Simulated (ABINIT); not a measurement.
# Pt (Fm-3m): electron-phonon coupling, part 3 of 5

Wanted: the coupling constant λ of Pt (Fm-3m) at ambient pressure.

ABINIT 10.8.3; DFT PBEsol, scalar-relativistic, plane waves, PseudoDojo norm-conserving pseudopotentials.

So far. Step 3 (Relaxation): The volume changes by -0.3 % in this run and stands -0.3 % from the first cell. Step 4 (Ground state): The cell stands at -0.81 GPa: the relaxation ran with a smoothed and higher cutoff, and the difference is a stress of the finite basis. The relaxed cell has a = 3.918 Å (conventional setting).

## (7) Interpolated phonon bands

anaddb transforms the dynamical matrices to force constants and back along the path; points of the mesh come back as solved, but for the sum rule and, in polar crystals, the LO-TO term at Γ; the rest is interpolation.

Contents of anaddb.abi:

```
ddb_filepath "all_DDB"
output_file "anaddb.abo"
outdata_prefix "anaddb"
ifcflag 1
ngqpt 4 4 4
nqshft 1
q1shft 0.0 0.0 0.0
asr 1
chneut 0
dipdip 0
dipquad 0
quadquad 0
enunit 0
eivec 0
nph1l 62
qph1l 
    0.0 0.0 0.0 1.0
    0.05 0.0 0.05 1.0
    0.1 0.0 0.1 1.0
    0.15 0.0 0.15 1.0
    0.2 0.0 0.2 1.0
    0.25 0.0 0.25 1.0
    0.3 0.0 0.3 1.0
    0.35 0.0 0.35 1.0
    0.4 0.0 0.4 1.0
    0.45 0.0 0.45 1.0
    0.5 0.0 0.5 1.0
    0.5125 0.025 0.5125 1.0
    0.525 0.05 0.525 1.0
    0.5375 0.075 0.5375 1.0
    0.55 0.1 0.55 1.0
    0.5625 0.125 0.5625 1.0
    0.575 0.15 0.575 1.0
    0.5875 0.175 0.5875 1.0
    0.6 0.2 0.6 1.0
    0.6125 0.225 0.6125 1.0
    0.625 0.25 0.625 1.0
    0.375 0.375 0.75 1.0
    0.3375 0.3375 0.675 1.0
    0.3 0.3 0.6 1.0
    0.2625 0.2625 0.525 1.0
    0.225 0.225 0.45 1.0
    0.1875 0.1875 0.375 1.0
    0.15 0.15 0.3 1.0
    0.1125 0.1125 0.225 1.0
    0.075 0.075 0.15 1.0
    0.0375 0.0375 0.075 1.0
    0.0 0.0 0.0 1.0
    0.05 0.05 0.05 1.0
    0.1 0.1 0.1 1.0
    0.15 0.15 0.15 1.0
    0.2 0.2 0.2 1.0
    0.25 0.25 0.25 1.0
    0.3 0.3 0.3 1.0
    0.35 0.35 0.35 1.0
    0.4 0.4 0.4 1.0
    0.45 0.45 0.45 1.0
    0.5 0.5 0.5 1.0
    0.5 0.475 0.525 1.0
    0.5 0.45 0.55 1.0
    0.5 0.425 0.575 1.0
    0.5 0.4 0.6 1.0
    0.5 0.375 0.625 1.0
    0.5 0.35 0.65 1.0
    0.5 0.325 0.675 1.0
    0.5 0.3 0.7 1.0
    0.5 0.275 0.725 1.0
    0.5 0.25 0.75 1.0
    0.5 0.225 0.725 1.0
    0.5 0.2 0.7 1.0
    0.5 0.175 0.675 1.0
    0.5 0.15 0.65 1.0
    0.5 0.125 0.625 1.0
    0.5 0.1 0.6 1.0
    0.5 0.075 0.575 1.0
    0.5 0.05 0.55 1.0
    0.5 0.025 0.525 1.0
    0.5 0.0 0.5 1.0
```

Contents of mrgddb.in:

```
all_DDB
merged
8
dfpt_gammao_DDB
dfpt_qo_DS1_DDB
dfpt_qo_DS2_DDB
dfpt_qo_DS3_DDB
dfpt_qo_DS4_DDB
dfpt_qo_DS5_DDB
dfpt_qo_DS6_DDB
dfpt_qo_DS7_DDB
```

Command:

```
> mrgddb < mrgddb.in > mrgddb.log
> OMP_NUM_THREADS=1 anaddb anaddb.abi > anaddb.log
```

Numbers of over 12 decimals in the logs are rounded to 6 here.

anaddb.abo, the main output file:

```text
[banners, grids, parts of the stress and lines that vanish by symmetry left out]
-outvars_anaddb: echo values of input variables ----------------------

 Flags :
[...]
Phonon wavevector (reduced coordinates) :  0.00000  0.00000  0.00000
 Phonon energies in Hartree :
[...]
Phonon frequencies in cm-1    :
-  0.000000E+00  0.000000E+00  0.000000E+00
[...]
Phonon wavevector (reduced coordinates) :  0.05000  0.00000  0.05000
 Phonon energies in Hartree :
[...]
Phonon frequencies in cm-1    :
-  1.396884E+01  1.396884E+01  3.154867E+01
[...]
Phonon wavevector (reduced coordinates) :  0.10000  0.00000  0.10000
 Phonon energies in Hartree :
[...]
Phonon frequencies in cm-1    :
-  2.890861E+01  2.890861E+01  6.212027E+01
[...]
Phonon wavevector (reduced coordinates) :  0.15000  0.00000  0.15000
 Phonon energies in Hartree :
[...]
Phonon frequencies in cm-1    :
-  4.529959E+01  4.529959E+01  9.083605E+01
[...]
Phonon wavevector (reduced coordinates) :  0.20000  0.00000  0.20000
 Phonon energies in Hartree :
[...]
Phonon frequencies in cm-1    :
-  6.285565E+01  6.285565E+01  1.169397E+02
  Phonon wavevector (reduced coordinates) :  0.25000  0.00000  0.25000
 Phonon energies in Hartree :
[...]
Phonon frequencies in cm-1    :
-  8.056565E+01  8.056565E+01  1.397623E+02
  Phonon wavevector (reduced coordinates) :  0.30000  0.00000  0.30000
 Phonon energies in Hartree :
[...]
Phonon frequencies in cm-1    :
-  9.701313E+01  9.701313E+01  1.587200E+02
  Phonon wavevector (reduced coordinates) :  0.35000  0.00000  0.35000
 Phonon energies in Hartree :
[...]
Phonon frequencies in cm-1    :
-  1.108234E+02  1.108234E+02  1.733972E+02
  Phonon wavevector (reduced coordinates) :  0.40000  0.00000  0.40000
 Phonon energies in Hartree :
[...]
Phonon frequencies in cm-1    :
-  1.210309E+02  1.210309E+02  1.836561E+02
  Phonon wavevector (reduced coordinates) :  0.45000  0.00000  0.45000
 Phonon energies in Hartree :
[...]
Phonon frequencies in cm-1    :
-  1.271959E+02  1.271959E+02  1.896371E+02
  Phonon wavevector (reduced coordinates) :  0.50000  0.00000  0.50000
 Phonon energies in Hartree :
[...]
Phonon frequencies in cm-1    :
-  1.292444E+02  1.292444E+02  1.915905E+02
  Phonon wavevector (reduced coordinates) :  0.51250  0.02500  0.51250
 Phonon energies in Hartree :
[...]
Phonon frequencies in cm-1    :
-  1.291047E+02  1.293338E+02  1.913464E+02
  Phonon wavevector (reduced coordinates) :  0.52500  0.05000  0.52500
 Phonon energies in Hartree :
[...]
Phonon frequencies in cm-1    :
-  1.286859E+02  1.296142E+02  1.906167E+02
  Phonon wavevector (reduced coordinates) :  0.53750  0.07500  0.53750
 Phonon energies in Hartree :
[...]
Phonon frequencies in cm-1    :
-  1.279884E+02  1.301198E+02  1.894091E+02
[...]
Phonon wavevector (reduced coordinates) :  0.50000  0.17500  0.67500
 Phonon energies in Hartree :
[...]
Phonon frequencies in cm-1    :
-  1.161420E+02  1.423934E+02  1.708686E+02
  Phonon wavevector (reduced coordinates) :  0.50000  0.15000  0.65000
 Phonon energies in Hartree :
[...]
Phonon frequencies in cm-1    :
-  1.186035E+02  1.389327E+02  1.757496E+02
  Phonon wavevector (reduced coordinates) :  0.50000  0.12500  0.62500
 Phonon energies in Hartree :
[...]
Phonon frequencies in cm-1    :
-  1.212463E+02  1.359905E+02  1.802213E+02
  Phonon wavevector (reduced coordinates) :  0.50000  0.10000  0.60000
 Phonon energies in Hartree :
[...]
Phonon frequencies in cm-1    :
-  1.238046E+02  1.335745E+02  1.841195E+02
  Phonon wavevector (reduced coordinates) :  0.50000  0.07500  0.57500
 Phonon energies in Hartree :
[...]
Phonon frequencies in cm-1    :
-  1.260441E+02  1.316874E+02  1.873025E+02
  Phonon wavevector (reduced coordinates) :  0.50000  0.05000  0.55000
 Phonon energies in Hartree :
[...]
Phonon frequencies in cm-1    :
-  1.277777E+02  1.303332E+02  1.896576E+02
  Phonon wavevector (reduced coordinates) :  0.50000  0.02500  0.52500
 Phonon energies in Hartree :
[...]
Phonon frequencies in cm-1    :
-  1.288711E+02  1.295171E+02  1.911032E+02
  Phonon wavevector (reduced coordinates) :  0.50000  0.00000  0.50000
 Phonon energies in Hartree :
[...]
Phonon frequencies in cm-1    :
-  1.292444E+02  1.292444E+02  1.915905E+02
-
```

It took 0.52 s on 1 thread of Arm Neoverse V1, shared host.

Read from the output:

- lowest frequency on the path: 0 cm⁻¹

Anaddb. Phonon branches along the path, in cm⁻¹:

```tsv
point	branch 1	branch 2	branch 3
Γ	0	0	0
halfway	81	81	140
X	129	129	192
halfway	126	132	186
U	116	144	169
jump to K	116	144	169
halfway	56	85	152
Γ	0	0	0
halfway	56	56	136
L	94	94	197
halfway	100	123	180
W	112	156	156
halfway	121	136	180
X	129	129	192
```

The phonon branches as a text plot (rows in cm⁻¹):

```
    193 |           ***                         *****          **
    185 |         **   *                       *     *        *
    177 |        *      **                    *       **     *
    168 |                 *  ***                        *   *
    160 |       *           *                *           * *
    152 |                  *    *                        ***
    144 |      *         **                             *   *
    136 |              **   *               *          *     **
    127 |           ****         *                            ***
    119 |    **   **    ***  **                       *     **
    111 |        *                         *         *   ***
    103 |                  *   *  **               ** ***
     94 |   *   *           *                   ******
     86 |                    ** *         *    *
     78 |      *                              *
     70 |                      * *  *        *
     62 |  * **                          *
     53 |                       *           *
     45 |   *                    ***       *
     37 |                            *
     29 | **                      ***   * *
     21 |                           *    *
     12 | *                          *  *
      4 |*                            **
         Γ           X  U|K            Γ         L        W     X
```

All branches are real along the path.

## (8) Density of states

Sums over the zone need many more wavevectors than were solved, so the interpolation is sampled on a dense mesh.

Contents of anaddb.abi:

```
ddb_filepath "all_DDB"
output_file "anaddb.abo"
outdata_prefix "anaddb"
ifcflag 1
ngqpt 4 4 4
nqshft 1
q1shft 0.0 0.0 0.0
asr 1
chneut 0
dipdip 0
dipquad 0
quadquad 0
prtdos 2
ng2qpt 20 20 20
dosdeltae 4.5563e-06
ntemper 11
temperinc 100.0
tempermin 0.0
```

Command:

```
> OMP_NUM_THREADS=1 anaddb anaddb.abi > anaddb.log
```

anaddb.abo, the main output file:

```text
[banners, grids, parts of the stress and lines that vanish by symmetry left out]
-outvars_anaddb: echo values of input variables ----------------------

 Flags :
     ifcflag         1
 Miscellaneous information :
         asr         1
      chneut         0
 Interatomic Force Constants Inputs :
      dipdip         0
     dipquad         0
    quadquad         0
      ifcana         0
      ifcout         0
 Description of grid 1 :
        brav         1
       ngqpt         4         4         4
      nqshft         1
      q1shft
                     0.00000000E+00  0.00000000E+00  0.00000000E+00
 Phonon DOS information :
   dosdeltae  4.55630000E-06
    dossmear  4.55633525E-06
 Description of grid 2 (Fourier interp. or BZ sampling):
      ng2qpt        20        20        20
      ngrids         4
      q2shft         0.00000000E+00  0.00000000E+00  0.00000000E+00

================================================================================

 read the DDB information and perform some checks

  ==== Info on the Cryst% object ====
 Real(R)+Recip(G) space primitive vectors, cartesian coordinates (Bohr,Bohr^-1):
 R(1)=  0.0000000  3.7017984  3.7017984  G(1)= -0.1350695  0.1350695  0.1350695
 R(2)=  3.7017984  0.0000000  3.7017984  G(2)=  0.1350695 -0.1350695  0.1350695
 R(3)=  3.7017984  3.7017984  0.0000000  G(3)=  0.1350695  0.1350695 -0.1350695
 Unit cell volume ucvol=  1.0145379E+02 bohr^3
 Angles (23,13,12)=  6.00000000E+01  6.00000000E+01  6.00000000E+01 degrees
 Time-reversal symmetry is present
 Reduced atomic positions [iatom, xred, symbol]:
    1)    0.0000000  0.0000000  0.0000000  Pt

 DDB file with 8 blocks has been read.

================================================================================

 Calculation of the interatomic forces

       Homogeneous q point set in the B.Z.
 Grid q points  :       64
  1)   0.00000000E+00  0.00000000E+00  0.00000000E+00
  2)   2.50000000E-01  0.00000000E+00  0.00000000E+00
  3)   5.00000000E-01  0.00000000E+00  0.00000000E+00
  4)  -2.50000000E-01  0.00000000E+00  0.00000000E+00
  5)   0.00000000E+00  2.50000000E-01  0.00000000E+00
  6)   2.50000000E-01  2.50000000E-01  0.00000000E+00
  7)   5.00000000E-01  2.50000000E-01  0.00000000E+00
  8)  -2.50000000E-01  2.50000000E-01  0.00000000E+00
  9)   0.00000000E+00  5.00000000E-01  0.00000000E+00
 10)   2.50000000E-01  5.00000000E-01  0.00000000E+00
 11)   5.00000000E-01  5.00000000E-01  0.00000000E+00
 12)  -2.50000000E-01  5.00000000E-01  0.00000000E+00
 13)   0.00000000E+00 -2.50000000E-01  0.00000000E+00
 14)   2.50000000E-01 -2.50000000E-01  0.00000000E+00
[...]
58)   2.50000000E-01  5.00000000E-01 -2.50000000E-01
 59)   5.00000000E-01  5.00000000E-01 -2.50000000E-01
 60)  -2.50000000E-01  5.00000000E-01 -2.50000000E-01
 61)   0.00000000E+00 -2.50000000E-01 -2.50000000E-01
 62)   2.50000000E-01 -2.50000000E-01 -2.50000000E-01
 63)   5.00000000E-01 -2.50000000E-01 -2.50000000E-01
 64)  -2.50000000E-01 -2.50000000E-01 -2.50000000E-01

 The interatomic forces have been obtained

================================================================================

 Calculation of phonon density of states

 Average speed of sound partial sums:     0.1028627355E-02 (at units)
-                                   =           2.2503 [km/s]

 Debye frequency from partial sums:     0.8596446706E-03 (Ha)
-                                 =     0.5656190217E+01 (THz)
-Debye temperature from partial sums:     0.2714543172E+03 (K)

 Average speed of sound:     0.8424376164E-03 (at units)
-                      =           1.8430 [km/s]

 Debye frequency from DOS:     0.7040421430E-03 (Ha)
-                        =     0.4632374767E+01 (THz)
-Debye temperature from DOS:     0.2223189252E+03 (K)

-
```

Wall time 0.67 s (1 thread).

Numbers from this step:

- share of modes beyond 3i cm⁻¹ on the dense interpolated mesh: 0
- zero-point energy per atom: 22.62 meV
- heat capacity at 300 K: 24.18 J/(mol atoms K)
- vibrational entropy at 300 K: 40.46 J/(mol atoms K)

Tetrahedra. Table of phonon density of states by wavenumber; read off at these points:

```tsv
wavenumber (cm⁻¹)	phonon density of states (1/cm⁻¹/cell)
0.0	0
5.0	4.0e-5
10.0	2.3e-4
15.0	7.2e-4
20.0	0.00127
25.0	0.00192
30.0	0.00276
35.0	0.0035
40.0	0.00432
45.0	0.00534
50.0	0.00629
55.0	0.00755
60.0	0.00868
65.0	0.0101
70.0	0.0118
75.0	0.0138
80.0	0.0164
85.0	0.0197
90.0	0.0250
95.0	0.0361
100.0	0.0350
105.0	0.0349
110.0	0.0347
115.0	0.0284
120.0	0.0243
125.0	0.0219
130.0	0.0207
135.0	0.0180
140.0	0.0158
145.0	0.0136
150.0	0.0093
155.0	0.00533
160.0	0.0108
165.0	0.0210
170.0	0.0355
175.0	0.0391
177.0	0.0406
180.0	0.0280
185.0	0.0160
190.0	0.00911
195.0	0.00306
200.0	0
```

Harmonic thermodynamic functions per atom, summed over the density of states scaled to three modes an atom; melting is ignored. Thermodynamic functions:

```tsv
T (K)	F_vib (meV/atom)	S (J/mol-atom/K)	C_V (J/mol-atom/K)
0	22.62	0	0
50	21.79	5.308	10.57
100	16.26	15.84	19.22
200	-8.57	30.81	23.27
300	-45.81	40.46	24.18
400	-91.54	47.46	24.51
500	-143.7	52.95	24.66
600	-201	57.46	24.75
700	-262.5	61.27	24.8
800	-327.8	64.59	24.83
900	-396.3	67.52	24.86
1000	-467.6	70.14	24.87
```

At 300 K the heat capacity has reached 97 % of the Dulong-Petit value.

## (9) Levels on a dense mesh

The coupling is a sum over pairs of states at the Fermi level and needs a much denser mesh than the density does.

Contents of nscf.abi:

```
# bands on a dense mesh
iscf -2
getden_filepath "gso_DEN"
tolwfr 1.0d-16
nbdbuf 2
prtwf 1

# basis, mesh and filling
ecut 38.0
ngkpt 24 24 24
nshiftk 1
shiftk 0.0 0.0 0.0
istwfk *1
occopt 7
tsmear 0.01
nband 15
nstep 100
diemac 1000000.0
prtebands 0
prtgsr 0

# cell and atoms
acell 5.235133448 5.235133448 5.235133448
rprim 
    0.0 0.7071067812 0.7071067812
    0.7071067812 0.0 0.7071067812
    0.7071067812 0.7071067812 0.0
ntypat 1
znucl 78
natom 1
typat 1
xred 
    0.0 0.0 0.0
pp_dirpath "./pseudo"
pseudos "Pt.upf"
```

Command:

```
> OMP_NUM_THREADS=1 mpirun -n 8 abinit nscf.abi > nscf.log
```

nscf.abo, the main output file:

```text
[banners, grids, parts of the stress and lines that vanish by symmetry left out]
- input  file    -> nscf.abi
- output file    -> nscf.abo
- root for input  files -> nscfi
[...]
Symmetries : space group Fm -3 m (#225); Bravais cF (face-center cubic)
[...]
mpw =        1158          nfft =       27000          nkpt =         413
[...]
== DATASET  1 ==================================================================
[...]
cutoff_energies: {ecut:  38.0, pawecutdg:  -1.0, }
[...]
-outvars: echo values of variables after computation
            acell      5.2351334480E+00  5.2351334480E+00  5.2351334480E+00 Bohr
================================================================================
```

Elapsed: 24 s, on 8 MPI ranks.

[end of part 3 of 5]

[Host names and launcher messages were left out of these logs when they were recorded.]

[Logs are printed without paths, hosts, clocks, repeated set-up lines and the standing remarks that a program may print on its own settings, such as how far it seeks lower states.]

[Hosts, paths, dates, database ids (printed as entryN), source tags and the programs' standing remarks are cut or masked in the printed files.]
